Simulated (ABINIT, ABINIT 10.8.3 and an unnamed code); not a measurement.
# Do two plane-wave codes agree on LiCNO (R3m)?

Wanted: a cross-check of GW on LiCNO (R3m) between programs and kinds of potentials.

Calculated with ABINIT 10.8.3 and the unnamed code; PBEsol and many-body steps on it, plane waves.

## (1) Set-up

It takes space group R3m (No. 160, trigonal). Conventional cell: a = 3.288 Å, b = 3.288 Å, c = 14.286 Å, α = 90.00°, β = 90.00°, γ = 120.00°. Nearest to Li lie 3 N at 2.18 Å and 3 O at 2.28 Å. Nearest to C lie 1 N at 1.19 Å and 1 O at 1.23 Å. Nearest to N lie 1 C at 1.19 Å and 3 Li at 2.18 Å. O has 1 C at 1.23 Å and 3 Li at 2.28 Å nearest. Farther neighbours and most contacts between anions are not listed.

The cell and positions are those that the Materials Project relaxed with its own functionals (PBE, PBE+U or r2SCAN), kept fixed.

## (2) Empty states on the mesh, 4×4×4 mesh, 150 bands

This step: ABINIT 10.8.3; DFT, PBEsol, plane waves, norm-conserving pseudopotentials.

The sums over transitions need many empty states on a uniform mesh; this step solves for them.

File run.abi:

```
acell 3*1.0 Angstrom
rprim 
  1.643988180588 0.949157018607 4.762053928800
  -1.643988180588 0.949157018607 4.762053928800
  0.000000000000 -1.898314037214 4.762053928800
ntypat 4
znucl 3 6 7 8
natom 4
typat 1 2 3 4
xred 
  0.005259000000 0.005259000000 0.005259000000
  0.497462000000 0.497462000000 0.497462000000
  0.413960000000 0.413960000000 0.413960000000
  0.583333333333 0.583333333333 0.583333333333
pp_dirpath "pseudos"
pseudos "Li.upf, C.upf, N.upf, O.upf"
ecut 37
ngkpt 4 4 4
nshiftk 1
shiftk 0 0 0
kptopt 1
chksymbreak 0
irdden 1
istwfk *1
nband 150
prtvol 0
optdriver 6
gwr_task "HDIAGO"
paral_kgb 0
occopt 1
indata_prefix "in"
outdata_prefix "out"
tmpdata_prefix "tmp"
```

Command:

```
$ OMP_NUM_THREADS=1 mpirun -n 4 abinit run.abi > log
```

What it wrote:

```text
.Version 10.8.3 of ABINIT. v10.8.2 released Aug 2026.

 Symmetries : space group R3 m (#160); Bravais hR (rhombohedral)
[... echo of the input left out ...]
== DATASET  1 ==================================================================
-   mpi_nproc: 4, omp_nthreads: 1 (-1 if OMP is not activated)

--- !DatasetInfo
iteration_state: {dtset: 1, }
dimensions: {natom: 4, nkpt: 13, mband: 150, nsppol: 1, nspinor: 1, nspden: 1, mpw: 3276, }
cutoff_energies: {ecut:  37.0, pawecutdg:  -1.0, }
[...]
Indirect band gap semiconductor
 Fundamental gap:     4.664 (eV)
   VBM:    -0.072 (eV) at k: [ 5.0000E-01,  5.0000E-01,  5.0000E-01]
   CBM:     4.593 (eV) at k: [ 0.0000E+00,  0.0000E+00,  0.0000E+00]
 Direct gap:         4.820 (eV) at k: [ 0.0000E+00,  0.0000E+00,  0.0000E+00]

== END DATASET(S) ==============================================================
================================================================================

 -outvars: echo values of variables after computation  --------
           etotal      0.0000000000E+00
            nband         150
             nkpt          13
          spgroup         160
 [... the other variables as echoed above ...]

 Calculation completed.
```

Run time: 1.7 min. Hardware: 4 MPI ranks of Intel Xeon Platinum 8375C at 2.90GHz (Ice Lake), shared host; peak memory 2.6 GiB; 6.8 min of CPU time.

This step gave:

```yaml
gap: 4.664 eV
k_of_the_valence_top: 0.5, 0.5, 0.5
k_of_the_conduction_bottom: 0, 0, 0
least_direct_gap: 4.820 eV
k_points_computed: 13
lowest_point_of_the_top_converged_band_above_the_valence_top: 112.4387 eV
```

On this mesh the gap is 4.664 eV.

The density comes from a self-consistent run that is not shown.

## (3) Screening, 4×4×4 mesh, 63 bands, screening to 141.5 eV

The RPA dielectric matrix is built and inverted for each q.

This step: RPA screening on PBEsol, plane waves, norm-conserving pseudopotentials.

run.abi, as its differences from that of step 2:

```diff
@@ -22,10 +22,11 @@
 chksymbreak 0
-irdden 1
 istwfk *1
-nband 150
-prtvol 0
-optdriver 6
-gwr_task "HDIAGO"
-paral_kgb 0
 occopt 1
+irdwfk 1
+optdriver 3
+nband 63
+ecuteps 5.2
+inclvkb 2
+awtr 1
+symchi 1
 indata_prefix "in"
```

What it wrote:

```text
.Version 10.8.3 of ABINIT. v10.8.2 released Aug 2026.

 Symmetries : space group R3 m (#160); Bravais hR (rhombohedral)
[... echo of the input left out ...]
== DATASET  1 ==================================================================
-   mpi_nproc: 4, omp_nthreads: 1 (-1 if OMP is not activated)

--- !DatasetInfo
iteration_state: {dtset: 1, }
dimensions: {natom: 4, nkpt: 13, mband: 63, nsppol: 1, nspinor: 1, nspden: 1, mpw: 3276, }
cutoff_energies: {ecut:  37.0, pawecutdg:  -1.0, }
electrons: {nelect:   1.80000000E+01, charge:   0.00000000E+00, occopt:   1.00000000E+00, tsmear:   1.00000000E-02, }

 SCREENING: Calculation of the susceptibility and dielectric matrices

 Based on a program developped by R.W. Godby, V. Olevano, G. Onida, and L. Reining.
 Incorporated in ABINIT by V. Olevano, G.-M. Rignanese, and M. Torrent.
.Using double precision arithmetic ; gwpc =  8

[... cell and pseudopotentials left out ...]
--------------------------------------------------------------------------------

 ==== K-mesh for the wavefunctions ====
 Number of points in the irreducible wedge :    13
[... list of points left out ...]
 Together with  6 symmetry operations and time-reversal symmetry
 yields    64 points in the full Brillouin Zone.

 ==== Q-mesh for the screening function ====
 Number of points in the irreducible wedge :    13
[... list of points left out ...]
 Together with  6 symmetry operations and time-reversal symmetry
 yields    64 points in the full Brillouin Zone.

 setmesh: FFT mesh size selected  =    40x   40x   40
          total number of points  =        64000

 vcoul_init : cutoff-mode = AUXILIARY_FUNCTION
 q-points for optical limit:   1
     1)      0.000010    0.000020    0.000030

- screening: taking advantage of time-reversal symmetry
- Maximum band index for partially occupied states nbvw = 9
- Remaining bands to be divided among processors   nbcw = 54
- Number of bands treated by each node ~13

 Number of electrons calculated from density =   18.0000; Expected =   18.0000
 average of density, n =  0.059826
 r_s =    1.5861
 omega_plasma =   23.5940 [eV]

 calculating chi0 at frequencies [eV] :
  1    0.000000E+00    0.000000E+00
  2    0.000000E+00    2.359404E+01

--------------------------------------------------------------------------------
  q-point number  1        q = ( 0.000000, 0.000000, 0.000000) [r.l.u.]
--------------------------------------------------------------------------------
[... chi0 elements left out ...]
 For q-point:  0.000010 0.000020 0.000030
  dielectric constant =   2.3903
  dielectric constant without local fields =   3.0743

  Average fulfillment of the sum rule on Im[epsilon] for q-point    1 :     61.35  [%]
[... wings left out ...]
  q-point number  2        q = ( 0.250000, 0.000000, 0.000000) [r.l.u.]
--------------------------------------------------------------------------------
[... chi0 elements left out ...]
  Average fulfillment of the sum rule on Im[epsilon] for q-point    2 :     70.56  [%]

 [... 11 further q-points ...]
```

Elapsed: 88 s, on 4 MPI ranks; peak memory 1.6 GiB; 5.8 min of CPU time.

This step gave:

```yaml
eps_infinity_with_local_fields_on_this_mesh_along_the_program_s_q_direction: 2.390
the_same_without_local_fields: 3.074
plasma_frequency: 23.59 eV
plane_waves_in_the_screening_matrix: 159
```

Local fields lower ε∞ by 22 %.

## (4) ABINIT, norm-conserving, Godby-Needs plasmon pole

The self-energy is evaluated for the states that the input lists, and the levels follow from it, in one-shot runs by the linearised quasiparticle equation.

This step: G0W0 on PBEsol, plane waves, norm-conserving pseudopotentials.

run.abi, as its differences from that of step 3:

```diff
@@ -25,8 +25,17 @@
 irdwfk 1
-optdriver 3
+optdriver 4
 nband 63
+gwcalctyp 0
+ecutsigx 37
+symsigma 1
+nkptgw 2
+kptgw 
+  0.5000000000 0.5000000000 0.5000000000
+  0.0000000000 0.0000000000 0.0000000000
+bdgw 
+  8 12
+  8 12
 ecuteps 5.2
-inclvkb 2
-awtr 1
-symchi 1
+irdscr 1
+ppmodel 1
 indata_prefix "in"
```

What it wrote:

```text
.Version 10.8.3 of ABINIT. v10.8.2 released Aug 2026.

 Symmetries : space group R3 m (#160); Bravais hR (rhombohedral)
[... echo of the input left out ...]
== DATASET  1 ==================================================================
-   mpi_nproc: 4, omp_nthreads: 1 (-1 if OMP is not activated)

--- !DatasetInfo
iteration_state: {dtset: 1, }
dimensions: {natom: 4, nkpt: 13, mband: 63, nsppol: 1, nspinor: 1, nspden: 1, mpw: 3276, }
cutoff_energies: {ecut:  37.0, pawecutdg:  -1.0, }
electrons: {nelect:   1.80000000E+01, charge:   0.00000000E+00, occopt:   1.00000000E+00, tsmear:   1.00000000E-02, }

 SIGMA: Calculation of the GW corrections

 Based on a program developped by R.W. Godby, V. Olevano, G. Onida, and L. Reining.
 Incorporated in ABINIT by V. Olevano, G.-M. Rignanese, and M. Torrent.
.Using double precision arithmetic ; gwpc =  8

[... cell and pseudopotentials left out ...]
--------------------------------------------------------------------------------

 ==== K-mesh for the wavefunctions ====
 Number of points in the irreducible wedge :    13
[... list of points left out ...]
 Together with  6 symmetry operations and time-reversal symmetry
 yields    64 points in the full Brillouin Zone.

 ==== Q-mesh for screening function ====
 Number of points in the irreducible wedge :    13
[... list of points left out ...]
 Together with  6 symmetry operations and time-reversal symmetry
 yields    64 points in the full Brillouin Zone.

 vcoul_init : cutoff-mode = AUXILIARY_FUNCTION
 q-points for optical limit:   1
     1)      0.000010    0.000020    0.000030
 setmesh: FFT mesh size selected  =    54x   54x   54
          total number of points  =       157464

 Number of electrons calculated from density =   18.0000; Expected =   18.0000
 average of density, n =  0.059826
 r_s =    1.5861
 omega_plasma =   23.5940 [eV]

 === KS Band Gaps ===
  >>>> For spin  1
   Minimum direct gap =   4.8204 [eV], located at k-point      :   0.0000  0.0000  0.0000
   Fundamental gap    =   4.6643 [eV], Top of valence bands at :   0.5000  0.5000  0.5000
                                       Bottom of conduction at :   0.0000  0.0000  0.0000
 SIGMA fundamental parameters:
 PLASMON POLE MODEL  1
 number of plane-waves for SigmaX                 3259
 number of plane-waves for SigmaC and W            159
 number of plane-waves for wavefunctions          3259
 number of bands                                    63
 number of independent spin polarizations            1
 number of spinorial components                      1
 number of k-points in IBZ                          13
 number of q-points in IBZ                          13
 number of symmetry operations                       6
 number of k-points in BZ                           64
 number of q-points in BZ                           64
 number of frequencies for dSigma/dE                 9
 frequency step for dSigma/dE [eV]                0.25
 number of omega for Sigma on real axis              0
 max omega for Sigma on real axis  [eV]           0.00
 zcut for avoiding poles [eV]                     0.10

 EPSILON^-1 parameters (SCR file):
 dimension of the eps^-1 matrix on file            159
 dimension of the eps^-1 matrix used               159
 number of plane-waves for wavefunctions          3259
 number of bands                                    63
 number of q-points in IBZ                          13
 number of frequencies                               2
 number of real frequencies                          1
 number of imag frequencies                          1

 matrix elements of self-energy operator (all in [eV])

 Perturbative Calculation

--- !SelfEnergy_ee
iteration_state: {dtset: 1, }
kpoint     : [   0.500,    0.500,    0.500, ]
spin       : 1
KS_gap     :    4.997
QP_gap     :    7.654
Delta_QP_KS:    2.658
data: !SigmaeeData |
     Band     E0 <VxcDFT>   SigX SigC(E0)      Z dSigC/dE  Sig(E)    E-E0       E
        8  -0.072 -17.881 -22.041   2.589   0.814  -0.228 -19.161  -1.279  -1.351
        9  -0.072 -17.881 -22.041   2.589   0.814  -0.228 -19.161  -1.279  -1.351
       10   4.925  -9.746  -5.044  -3.117   0.870  -0.150  -8.368   1.378   6.303
       11   7.610 -15.970  -9.345  -3.121   0.822  -0.217 -13.090   2.880  10.490
       12   7.610 -15.970  -9.345  -3.121   0.822  -0.217 -13.090   2.880  10.490

--- !SelfEnergy_ee
iteration_state: {dtset: 1, }
kpoint     : [   0.000,    0.000,    0.000, ]
spin       : 1
KS_gap     :    4.820
QP_gap     :    7.515
Delta_QP_KS:    2.695
data: !SigmaeeData |
     Band     E0 <VxcDFT>   SigX SigC(E0)      Z dSigC/dE  Sig(E)    E-E0       E
        8  -0.228 -17.700 -21.924   2.605   0.815  -0.228 -19.018  -1.319  -1.546
        9  -0.228 -17.700 -21.924   2.605   0.815  -0.228 -19.018  -1.319  -1.546
       10   4.593 -10.335  -5.608  -3.138   0.866  -0.155  -8.958   1.376   5.969
       11   7.799 -16.092  -9.352  -3.177   0.822  -0.216 -13.163   2.929  10.729
       12   7.799 -16.092  -9.352  -3.177   0.822  -0.216 -13.163   2.929  10.729

== END DATASET(S) ==============================================================
================================================================================

 -outvars: echo values of variables after computation  --------
           etotal      0.0000000000E+00
            nband          63
             nkpt          13
          spgroup         160
 [... the other variables as echoed above ...]

 Calculation completed.
```

Run time: 9.6 s. Hardware: 4 MPI ranks; peak memory 1.4 GiB.

This step gave:

| Quantity | Value |
| --- | --- |
| G0W0 gap on the points computed | 7.32 eV |
| starting gap on the mesh | 4.664 eV |
| k of the valence top | 0.5, 0.5, 0.5 |
| k of the conduction bottom | 0, 0, 0 |
| Z at the valence top | 0.814 |
| Z at the conduction bottom | 0.866 |
| least direct G0W0 gap on the computed points | 7.515 eV |

The gap on the mesh goes from 4.66 eV to 7.32 eV, a correction of +2.66 eV.

## (5) Screening, 4×4×4 mesh, 63 bands, screening to 141.5 eV

This step: RPA screening on PBEsol, plane waves, norm-conserving pseudopotentials.

run.abi, as its differences from that of step 4:

```diff
@@ -25,17 +25,14 @@
 irdwfk 1
-optdriver 4
+optdriver 3
 nband 63
-gwcalctyp 0
-ecutsigx 37
-symsigma 1
-nkptgw 2
-kptgw 
-  0.5000000000 0.5000000000 0.5000000000
-  0.0000000000 0.0000000000 0.0000000000
-bdgw 
-  8 12
-  8 12
 ecuteps 5.2
-irdscr 1
-ppmodel 1
+inclvkb 2
+awtr 1
+symchi 1
+gwcalctyp 2
+nfreqre 16
+freqremax 40 eV
+nfreqim 8
+spmeth 1
+nomegasf 120
 indata_prefix "in"
```

What it wrote:

```text
.Version 10.8.3 of ABINIT. v10.8.2 released Aug 2026.

 Symmetries : space group R3 m (#160); Bravais hR (rhombohedral)
[... echo of the input left out ...]
== DATASET  1 ==================================================================
-   mpi_nproc: 4, omp_nthreads: 1 (-1 if OMP is not activated)

--- !DatasetInfo
iteration_state: {dtset: 1, }
dimensions: {natom: 4, nkpt: 13, mband: 63, nsppol: 1, nspinor: 1, nspden: 1, mpw: 3276, }
cutoff_energies: {ecut:  37.0, pawecutdg:  -1.0, }
electrons: {nelect:   1.80000000E+01, charge:   0.00000000E+00, occopt:   1.00000000E+00, tsmear:   1.00000000E-02, }

 SCREENING: Calculation of the susceptibility and dielectric matrices

 Based on a program developped by R.W. Godby, V. Olevano, G. Onida, and L. Reining.
 Incorporated in ABINIT by V. Olevano, G.-M. Rignanese, and M. Torrent.
.Using double precision arithmetic ; gwpc =  8

[... cell and pseudopotentials left out ...]
--------------------------------------------------------------------------------

 ==== K-mesh for the wavefunctions ====
 Number of points in the irreducible wedge :    13
[... list of points left out ...]
 Together with  6 symmetry operations and time-reversal symmetry
 yields    64 points in the full Brillouin Zone.

 ==== Q-mesh for the screening function ====
 Number of points in the irreducible wedge :    13
[... list of points left out ...]
 Together with  6 symmetry operations and time-reversal symmetry
 yields    64 points in the full Brillouin Zone.

 setmesh: FFT mesh size selected  =    40x   40x   40
          total number of points  =        64000

 vcoul_init : cutoff-mode = AUXILIARY_FUNCTION
 q-points for optical limit:   1
     1)      0.000010    0.000020    0.000030

- screening: taking advantage of time-reversal symmetry
- Maximum band index for partially occupied states nbvw = 9
- Remaining bands to be divided among processors   nbcw = 54
- Number of bands treated by each node ~13

 Number of electrons calculated from density =   18.0000; Expected =   18.0000
 average of density, n =  0.059826
 r_s =    1.5861
 omega_plasma =   23.5940 [eV]

 calculating chi0 at frequencies [eV] :
  1    0.000000E+00    0.000000E+00
  2    2.666667E+00    0.000000E+00
  3    5.333333E+00    0.000000E+00
[...]
23    0.000000E+00    6.008993E+01
 24    0.000000E+00    8.460727E+01

--------------------------------------------------------------------------------
  q-point number  1        q = ( 0.000000, 0.000000, 0.000000) [r.l.u.]
--------------------------------------------------------------------------------
[... chi0 elements left out ...]
  [... further frequencies ...]

 No. of calculated frequencies >  15, stop printing
 For q-point:  0.000010 0.000020 0.000030
  dielectric constant =   2.3930
  dielectric constant without local fields =   3.0805

  Average fulfillment of the sum rule on Im[epsilon] for q-point    1 :     61.35  [%]
[... wings left out ...]
  q-point number  2        q = ( 0.250000, 0.000000, 0.000000) [r.l.u.]
--------------------------------------------------------------------------------
[... chi0 elements left out ...]
  [... further frequencies ...]

 No. of calculated frequencies >  15, stop printing
  Average fulfillment of the sum rule on Im[epsilon] for q-point    2 :     70.56  [%]

 [... 11 further q-points ...]
```

The job ended after 99 s (4 MPI ranks; peak memory 1.7 GiB).

This step gave:

```
ε∞ with local fields, on this mesh, along the program's q direction : 2.393
the same without local fields                                       : 3.080
plasma frequency                                                    : 23.59 eV
plane waves in the screening matrix                                 : 159
```

(Continued in part 2 of 2.)

[Paths, hosts, dates, memory and timing lines, banners, echoed tables and standing remarks are left out of the program output.]

[Logs are printed without paths, hosts, clocks, repeated set-up lines and the standing remarks that a program may print on its own settings, such as how far it seeks lower states.]

[Runs of the session that timed out or met a known fault of the program may be left out.]

[Hosts, paths, dates, database ids (printed as entryN), source tags and the programs' standing remarks are cut or masked in the printed files.]

[G0W0 gaps are taken among the corrected bands and points alone; a level outside them can change the order at an edge.]

[Where the unnamed code stands beside ABINIT at settings called matched, ABINIT's density can come from a denser mesh and the files from another edition; pairs whose starting gaps differed by over 0.03 eV were left out, so agreement reads better than it is.]
